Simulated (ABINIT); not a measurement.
# How the form of the self-energy moves the gap of CdTe (F-43m)

Aim: compare treatments of exchange, screening and correlation for the gap of CdTe (F-43m).

Method: PBE and many-body steps on it, plane waves, in ABINIT 10.8.3.

**The experiments to reproduce.**

- Gap 1.32 ± 0.02 eV: direct optical gap from Tauc analysis, 2.5 h deposition; UV-vis diffuse reflectance; film (electrodeposited 2.5 h on FTO, nearly stoichiometric) (“Electrodeposition of CdTe Thin Films for Solar Energy Water Splitting”, 2020, pmc:7177234).

- Gap 1.592 eV: near-band-edge L1 bound-exciton energy extrapolated to 0 K (Varshni), slightly below the true gap; temperature-dependent photoluminescence; 0 K; bulk crystal (vertical Bridgman single crystal) (“Photoluminescence characteristics of Cd1-xMnxTe single crystals grown by the vertical Bridgman method”, 2012, pmc:3275455).

- Gap 1.48 ± 0.02 eV: direct optical gap from Tauc analysis, 1.5 h deposition; UV-vis diffuse reflectance; film (electrodeposited 1.5 h on FTO, Te-rich) (“Electrodeposition of CdTe Thin Films for Solar Energy Water Splitting”, 2020, pmc:7177234).

## 1. The starting structure

Symmetry: F-43m, No. 216, cubic system. The conventional cell has a = 6.480 Å, b = 6.480 Å, c = 6.480 Å, α = 90.00°, β = 90.00°, γ = 90.00°. Nearest to Cd lie 4 Te at 2.81 Å. Te has 4 Cd at 2.81 Å nearest. Farther neighbours and most contacts between anions are not listed.

The cell and positions come from the Crystallography Open Database and are kept as given unless a step says otherwise. Spin-orbit coupling is left out unless a step names it.

## 2. Empty states on the mesh, 4×4×4 mesh, 247 bands

This step: ABINIT 10.8.3; DFT, PBE, plane waves, norm-conserving pseudopotentials.

The sums over transitions need many empty states on a uniform mesh; this step solves for them.

run.abi reads:

```
acell 3*1.0 Angstrom
rprim 
  0.000000000000 3.240000000000 3.240000000000
  3.240000000000 0.000000000000 3.240000000000
  3.240000000000 3.240000000000 0.000000000000
ntypat 2
znucl 48 52
natom 2
typat 1 2
xred 
  0.000000000000 0.000000000000 0.000000000000
  0.250000000000 0.250000000000 0.250000000000
pp_dirpath "pseudos"
pseudos "Cd.upf, Te.upf"
ecut 47
ngkpt 4 4 4
nshiftk 1
shiftk 0 0 0
kptopt 1
chksymbreak 0
iscf -2
irdden 1
istwfk *1
nband 247
nbdbuf 22
tolwfr 1e-09
nstep 60
prtvol 0
indata_prefix "in"
outdata_prefix "out"
tmpdata_prefix "tmp"
```

The run is started by

```
$ OMP_NUM_THREADS=1 mpirun -n 8 abinit run.abi > log
```

Numbers of over 12 decimals in the logs are rounded to 6 here.

The log of the run:

```text
.Version 10.8.3 of ABINIT. v10.8.2 released Aug 2026.

 Symmetries : space group F-4 3 m (#216); Bravais cF (face-center cubic)
[... echo of the input left out ...]
== DATASET  1 ==================================================================
-   mpi_nproc: 8, omp_nthreads: 1 (-1 if OMP is not activated)

--- !DatasetInfo
iteration_state: {dtset: 1, }
dimensions: {natom: 2, nkpt: 8, mband: 247, nsppol: 1, nspinor: 1, nspden: 1, mpw: 7120, }
cutoff_energies: {ecut:  47.0, pawecutdg:  -1.0, }
[...]
4.44637    4.44637    4.45489    4.46349    4.46349    4.49366    4.50476    4.50476
   4.50476    4.52588    4.53144    4.53144    4.54332    4.54332    4.54334    4.55213
   4.55214    4.55216    4.57616    4.57623    4.57668    4.58216    4.58934
 prteigrs : prtvol=0 or 1, do not print more k-points.

== END DATASET(S) ==============================================================
================================================================================

 -outvars: echo values of variables after computation  --------
            nband         247
             nkpt           8
          spgroup         216
 [... the other variables as echoed above ...]

 Calculation completed.
```

The job ended after 3.3 min (8 MPI ranks of Arm Neoverse N1, shared host; peak memory 0.97 GiB; 27 min of CPU time).

Numbers from this step:

```
gap                                                           : 0.7704 eV
k of the valence top                                          : 0, 0, 0
k of the conduction bottom                                    : 0, 0, 0
least direct gap                                              : 0.7704 eV
k points computed                                             : 8
lowest point of the top converged band, above the valence top : 110.3691 eV
```

On this mesh the gap is 0.770 eV.

The density comes from a self-consistent run that is not shown.

## 3. Screening, 4×4×4 mesh, 225 bands, screening to 190.5 eV

The RPA dielectric matrix is built and inverted for each q.

This step: RPA screening on PBE, plane waves, norm-conserving pseudopotentials.

run.abi: that of step 2 with these lines changed.

```diff
@@ -20,10 +20,11 @@
 chksymbreak 0
-iscf -2
-irdden 1
 istwfk *1
-nband 247
-nbdbuf 22
-tolwfr 1e-09
-nstep 60
-prtvol 0
+occopt 1
+irdwfk 1
+optdriver 3
+nband 225
+ecuteps 7
+inclvkb 2
+awtr 1
+symchi 1
 indata_prefix "in"
```

The log of the run:

```text
.Version 10.8.3 of ABINIT. v10.8.2 released Aug 2026.

 Symmetries : space group F-4 3 m (#216); Bravais cF (face-center cubic)
[... echo of the input left out ...]
== DATASET  1 ==================================================================
-   mpi_nproc: 8, omp_nthreads: 1 (-1 if OMP is not activated)

--- !DatasetInfo
iteration_state: {dtset: 1, }
dimensions: {natom: 2, nkpt: 8, mband: 225, nsppol: 1, nspinor: 1, nspden: 1, mpw: 7120, }
cutoff_energies: {ecut:  47.0, pawecutdg:  -1.0, }
electrons: {nelect:   4.40000000E+01, charge:   0.00000000E+00, occopt:   1.00000000E+00, tsmear:   1.00000000E-02, }

 SCREENING: Calculation of the susceptibility and dielectric matrices

 Based on a program developped by R.W. Godby, V. Olevano, G. Onida, and L. Reining.
 Incorporated in ABINIT by V. Olevano, G.-M. Rignanese, and M. Torrent.
.Using double precision arithmetic ; gwpc =  8

[... cell and pseudopotentials left out ...]
--------------------------------------------------------------------------------

 ==== K-mesh for the wavefunctions ====
 Number of points in the irreducible wedge :     8
[... list of points left out ...]
 Together with 24 symmetry operations and time-reversal symmetry
 yields    64 points in the full Brillouin Zone.

 ==== Q-mesh for the screening function ====
 Number of points in the irreducible wedge :     8
[... list of points left out ...]
 Together with 24 symmetry operations and time-reversal symmetry
 yields    64 points in the full Brillouin Zone.

 setmesh: FFT mesh size selected  =    40x   40x   40
          total number of points  =        64000

 vcoul_init : cutoff-mode = AUXILIARY_FUNCTION
 q-points for optical limit:   1
     1)      0.000010    0.000020    0.000030

- screening: taking advantage of time-reversal symmetry
- Maximum band index for partially occupied states nbvw = 22
- Remaining bands to be divided among processors   nbcw = 203
- Number of bands treated by each node ~25

 Number of electrons calculated from density =   44.0000; Expected =   44.0000
 average of density, n =  0.095850
 r_s =    1.3555
 omega_plasma =   29.8642 [eV]

 calculating chi0 at frequencies [eV] :
  1    0.000000E+00    0.000000E+00
  2    0.000000E+00    2.986422E+01

--------------------------------------------------------------------------------
  q-point number  1        q = ( 0.000000, 0.000000, 0.000000) [r.l.u.]
--------------------------------------------------------------------------------
[... chi0 elements left out ...]
 For q-point:  0.000010 0.000020 0.000030
  dielectric constant =  25.8130
  dielectric constant without local fields =  27.0567

  Average fulfillment of the sum rule on Im[epsilon] for q-point    1 :     72.55  [%]
[... wings left out ...]
  q-point number  2        q = ( 0.250000, 0.000000, 0.000000) [r.l.u.]
--------------------------------------------------------------------------------
[... chi0 elements left out ...]
  Average fulfillment of the sum rule on Im[epsilon] for q-point    2 :     80.63  [%]

 [... 6 further q-points ...]
```

Elapsed: 7.7 min, on 8 MPI ranks; peak memory 4.3 GiB.

This step gave:

- ε∞ with local fields, on this mesh, along the program's q direction: 25.81
- the same without local fields: 27.06
- plasma frequency: 29.86 eV
- plane waves in the screening matrix: 411

Local fields lower ε∞ by 5 %.

## 4. G0W0, Godby-Needs plasmon pole

The self-energy is evaluated for the states that the input lists, and the levels follow from it, in one-shot runs by the linearised quasiparticle equation.

This step: G0W0 on PBE, plane waves, norm-conserving pseudopotentials.

run.abi: that of step 3 with these lines changed.

```diff
@@ -23,8 +23,15 @@
 irdwfk 1
-optdriver 3
+optdriver 4
 nband 225
+gwcalctyp 0
+ecutsigx 47
+symsigma 1
+nkptgw 1
+kptgw 
+  0.0000000000 0.0000000000 0.0000000000
+bdgw 
+  20 26
 ecuteps 7
-inclvkb 2
-awtr 1
-symchi 1
+irdscr 1
+ppmodel 1
 indata_prefix "in"
```

The log of the run:

```text
.Version 10.8.3 of ABINIT. v10.8.2 released Aug 2026.

 Symmetries : space group F-4 3 m (#216); Bravais cF (face-center cubic)
[... echo of the input left out ...]
== DATASET  1 ==================================================================
-   mpi_nproc: 8, omp_nthreads: 1 (-1 if OMP is not activated)

--- !DatasetInfo
iteration_state: {dtset: 1, }
dimensions: {natom: 2, nkpt: 8, mband: 225, nsppol: 1, nspinor: 1, nspden: 1, mpw: 7120, }
cutoff_energies: {ecut:  47.0, pawecutdg:  -1.0, }
electrons: {nelect:   4.40000000E+01, charge:   0.00000000E+00, occopt:   1.00000000E+00, tsmear:   1.00000000E-02, }

 SIGMA: Calculation of the GW corrections

 Based on a program developped by R.W. Godby, V. Olevano, G. Onida, and L. Reining.
 Incorporated in ABINIT by V. Olevano, G.-M. Rignanese, and M. Torrent.
.Using double precision arithmetic ; gwpc =  8

[... cell and pseudopotentials left out ...]
--------------------------------------------------------------------------------

 ==== K-mesh for the wavefunctions ====
 Number of points in the irreducible wedge :     8
[... list of points left out ...]
 Together with 24 symmetry operations and time-reversal symmetry
 yields    64 points in the full Brillouin Zone.

 ==== Q-mesh for screening function ====
 Number of points in the irreducible wedge :     8
[... list of points left out ...]
 Together with 24 symmetry operations and time-reversal symmetry
 yields    64 points in the full Brillouin Zone.

 vcoul_init : cutoff-mode = AUXILIARY_FUNCTION
 q-points for optical limit:   1
     1)      0.000010    0.000020    0.000030
 setmesh: FFT mesh size selected  =    54x   54x   54
          total number of points  =       157464

 Number of electrons calculated from density =   44.0000; Expected =   44.0000
 average of density, n =  0.095850
 r_s =    1.3555
 omega_plasma =   29.8642 [eV]

 === KS Band Gaps ===
  >>>> For spin  1
   Minimum direct gap =   0.7703 [eV], located at k-point      :   0.0000  0.0000  0.0000
   Fundamental gap    =   0.7703 [eV], Top of valence bands at :   0.0000  0.0000  0.0000
                                       Bottom of conduction at :   0.0000  0.0000  0.0000
 SIGMA fundamental parameters:
 PLASMON POLE MODEL  1
 number of plane-waves for SigmaX                 7119
 number of plane-waves for SigmaC and W            411
 number of plane-waves for wavefunctions          7119
 number of bands                                   225
 number of independent spin polarizations            1
 number of spinorial components                      1
 number of k-points in IBZ                           8
 number of q-points in IBZ                           8
 number of symmetry operations                      24
 number of k-points in BZ                           64
 number of q-points in BZ                           64
 number of frequencies for dSigma/dE                 9
 frequency step for dSigma/dE [eV]                0.25
 number of omega for Sigma on real axis              0
 max omega for Sigma on real axis  [eV]           0.00
 zcut for avoiding poles [eV]                     0.10

 EPSILON^-1 parameters (SCR file):
 dimension of the eps^-1 matrix on file            411
 dimension of the eps^-1 matrix used               411
 number of plane-waves for wavefunctions          7119
 number of bands                                   225
 number of q-points in IBZ                           8
 number of frequencies                               2
 number of real frequencies                          1
 number of imag frequencies                          1

 matrix elements of self-energy operator (all in [eV])

 Perturbative Calculation

--- !SelfEnergy_ee
iteration_state: {dtset: 1, }
kpoint     : [   0.000,    0.000,    0.000, ]
spin       : 1
KS_gap     :    0.770
QP_gap     :    1.544
Delta_QP_KS:    0.773
data: !SigmaeeData |
     Band     E0 <VxcDFT>   SigX SigC(E0)      Z dSigC/dE  Sig(E)    E-E0       E
       20   5.394 -14.421 -16.441   1.200   0.799  -0.252 -15.076  -0.655   4.739
       21   5.394 -14.421 -16.441   1.200   0.799  -0.252 -15.076  -0.655   4.739
       22   5.394 -14.421 -16.441   1.200   0.799  -0.252 -15.076  -0.655   4.739
       23   6.164 -11.984  -8.100  -3.738   0.811  -0.233 -11.865   0.118   6.283
       24  10.016 -10.133  -5.910  -4.158   0.805  -0.242 -10.081   0.052  10.068
       25  10.016 -10.133  -5.910  -4.158   0.805  -0.242 -10.081   0.052  10.068
       26  10.016 -10.133  -5.910  -4.158   0.805  -0.242 -10.081   0.052  10.068

== END DATASET(S) ==============================================================
================================================================================

 -outvars: echo values of variables after computation  --------
           etotal      0.0000000000E+00
            nband         225
             nkpt           8
          spgroup         216
 [... the other variables as echoed above ...]

 Calculation completed.
```

Run time: 34 s. Hardware: 8 MPI ranks; peak memory 3.6 GiB.

Numbers from this step:

```yaml
g0w0_gap_on_the_points_computed: 1.544 eV
starting_gap_on_the_mesh: 0.7704 eV
k_of_the_valence_top: 0, 0, 0
k_of_the_conduction_bottom: 0, 0, 0
z_at_the_valence_top: 0.799
z_at_the_conduction_bottom: 0.811
least_direct_g0w0_gap_on_the_computed_points: 1.544 eV
```

The gap on the mesh goes from 0.77 eV to 1.54 eV, a correction of +0.77 eV.

## 5. G0W0, Hybertsen-Louie plasmon pole

run.abi: that of step 4 with these lines changed.

```diff
@@ -35,3 +35,3 @@
 irdscr 1
-ppmodel 1
+ppmodel 2
 indata_prefix "in"
```

The log of the run:

```text
.Version 10.8.3 of ABINIT. v10.8.2 released Aug 2026.

 Symmetries : space group F-4 3 m (#216); Bravais cF (face-center cubic)
[... echo of the input left out ...]
== DATASET  1 ==================================================================
-   mpi_nproc: 8, omp_nthreads: 1 (-1 if OMP is not activated)

--- !DatasetInfo
iteration_state: {dtset: 1, }
dimensions: {natom: 2, nkpt: 8, mband: 225, nsppol: 1, nspinor: 1, nspden: 1, mpw: 7120, }
cutoff_energies: {ecut:  47.0, pawecutdg:  -1.0, }
electrons: {nelect:   4.40000000E+01, charge:   0.00000000E+00, occopt:   1.00000000E+00, tsmear:   1.00000000E-02, }

 SIGMA: Calculation of the GW corrections

 Based on a program developped by R.W. Godby, V. Olevano, G. Onida, and L. Reining.
 Incorporated in ABINIT by V. Olevano, G.-M. Rignanese, and M. Torrent.
.Using double precision arithmetic ; gwpc =  8

[... cell and pseudopotentials left out ...]
--------------------------------------------------------------------------------

 ==== K-mesh for the wavefunctions ====
 Number of points in the irreducible wedge :     8
[... list of points left out ...]
 Together with 24 symmetry operations and time-reversal symmetry
 yields    64 points in the full Brillouin Zone.

 ==== Q-mesh for screening function ====
 Number of points in the irreducible wedge :     8
[... list of points left out ...]
 Together with 24 symmetry operations and time-reversal symmetry
 yields    64 points in the full Brillouin Zone.

 vcoul_init : cutoff-mode = AUXILIARY_FUNCTION
 q-points for optical limit:   1
     1)      0.000010    0.000020    0.000030
 setmesh: FFT mesh size selected  =    54x   54x   54
          total number of points  =       157464

 Number of electrons calculated from density =   44.0000; Expected =   44.0000
[...]
number of q-points in BZ                           64
 number of frequencies for dSigma/dE                 9
 frequency step for dSigma/dE [eV]                0.25
 number of omega for Sigma on real axis              0
 max omega for Sigma on real axis  [eV]           0.00
 zcut for avoiding poles [eV]                     0.10

 EPSILON^-1 parameters (SCR file):
 dimension of the eps^-1 matrix on file            411
 dimension of the eps^-1 matrix used               411
 number of plane-waves for wavefunctions          7119
 number of bands                                   225
 number of q-points in IBZ                           8
 number of frequencies                               2
 number of real frequencies                          1
 number of imag frequencies                          1

 matrix elements of self-energy operator (all in [eV])

 Perturbative Calculation

--- !SelfEnergy_ee
iteration_state: {dtset: 1, }
kpoint     : [   0.000,    0.000,    0.000, ]
spin       : 1
KS_gap     :    0.770
QP_gap     :    1.556
Delta_QP_KS:    0.786
data: !SigmaeeData |
     Band     E0 <VxcDFT>   SigX SigC(E0)      Z dSigC/dE  Sig(E)    E-E0       E
       20   5.394 -14.421 -16.441   0.732   0.864  -0.157 -15.534  -1.113   4.281
       21   5.394 -14.421 -16.441   0.732   0.864  -0.157 -15.534  -1.113   4.281
       22   5.394 -14.421 -16.441   0.732   0.864  -0.157 -15.534  -1.113   4.281
       23   6.164 -11.984  -8.100  -4.259   0.871  -0.148 -12.311  -0.327   5.837
       24  10.016 -10.133  -5.910  -4.542   0.872  -0.147 -10.411  -0.278   9.737
       25  10.016 -10.133  -5.910  -4.542   0.872  -0.147 -10.411  -0.278   9.737
       26  10.016 -10.133  -5.910  -4.542   0.872  -0.147 -10.411  -0.278   9.737

== END DATASET(S) ==============================================================
================================================================================

 -outvars: echo values of variables after computation  --------
           etotal      0.0000000000E+00
            nband         225
             nkpt           8
          spgroup         216
 [... the other variables as echoed above ...]

 Calculation completed.
```

It took 32 s on 8 MPI ranks; peak memory 3.4 GiB; 4.2 min of CPU time.

Numbers from this step:

```yaml
g0w0_gap_on_the_points_computed: 1.556 eV
starting_gap_on_the_mesh: 0.7704 eV
k_of_the_valence_top: 0, 0, 0
k_of_the_conduction_bottom: 0, 0, 0
z_at_the_valence_top: 0.864
z_at_the_conduction_bottom: 0.871
least_direct_g0w0_gap_on_the_computed_points: 1.556 eV
```

Against G0W0 in ABINIT (4×4×4 mesh, 225 bands, screening to 190.5 eV, Godby-Needs plasmon pole), the gap moves by +0.012 eV.

## 6. G0W0, von der Linden-Horsch plasmon pole

run.abi: that of step 5 with these lines changed.

```diff
@@ -35,3 +35,3 @@
 irdscr 1
-ppmodel 2
+ppmodel 3
 indata_prefix "in"
```

The log of the run:

```text
.Version 10.8.3 of ABINIT. v10.8.2 released Aug 2026.

 Symmetries : space group F-4 3 m (#216); Bravais cF (face-center cubic)
[... echo of the input left out ...]
== DATASET  1 ==================================================================
-   mpi_nproc: 8, omp_nthreads: 1 (-1 if OMP is not activated)

--- !DatasetInfo
iteration_state: {dtset: 1, }
dimensions: {natom: 2, nkpt: 8, mband: 225, nsppol: 1, nspinor: 1, nspden: 1, mpw: 7120, }
cutoff_energies: {ecut:  47.0, pawecutdg:  -1.0, }
[...]
24  10.016 -10.133  -5.910  -4.758   0.895  -0.117 -10.612  -0.479   9.537
       25  10.016 -10.133  -5.910  -4.758   0.895  -0.117 -10.612  -0.479   9.537
       26  10.016 -10.133  -5.910  -4.758   0.895  -0.117 -10.612  -0.479   9.537

== END DATASET(S) ==============================================================
================================================================================

 -outvars: echo values of variables after computation  --------
           etotal      0.0000000000E+00
            nband         225
             nkpt           8
          spgroup         216
 [... the other variables as echoed above ...]

 Calculation completed.
```

Elapsed: 22 s, on 8 MPI ranks; peak memory 3.1 GiB.

Numbers from this step:

```
G0W0 gap on the points computed              : 1.566 eV
starting gap on the mesh                     : 0.7704 eV
k of the valence top                         : 0, 0, 0
k of the conduction bottom                   : 0, 0, 0
least direct G0W0 gap on the computed points : 1.566 eV
```

Against G0W0 in ABINIT (4×4×4 mesh, 225 bands, screening to 190.5 eV, Godby-Needs plasmon pole), the gap moves by +0.022 eV.

(Continued in part 2 of 2.)

[Paths, hosts, dates, memory and timing lines, banners, echoed tables and standing remarks are left out of the program output.]

[Logs are printed without paths, hosts, clocks, repeated set-up lines and the standing remarks that a program may print on its own settings, such as how far it seeks lower states.]

[Runs of the session that timed out or met a known fault of the program may be left out.]

[Hosts, paths, dates, database ids (printed as entryN), source tags and the programs' standing remarks are cut or masked in the printed files.]

[G0W0 gaps are taken among the corrected bands and points alone; a level outside them can change the order at an edge.]

[Where the unnamed code stands beside ABINIT at settings called matched, ABINIT's density can come from a denser mesh and the files from another edition; pairs whose starting gaps differed by over 0.03 eV were left out, so agreement reads better than it is.]
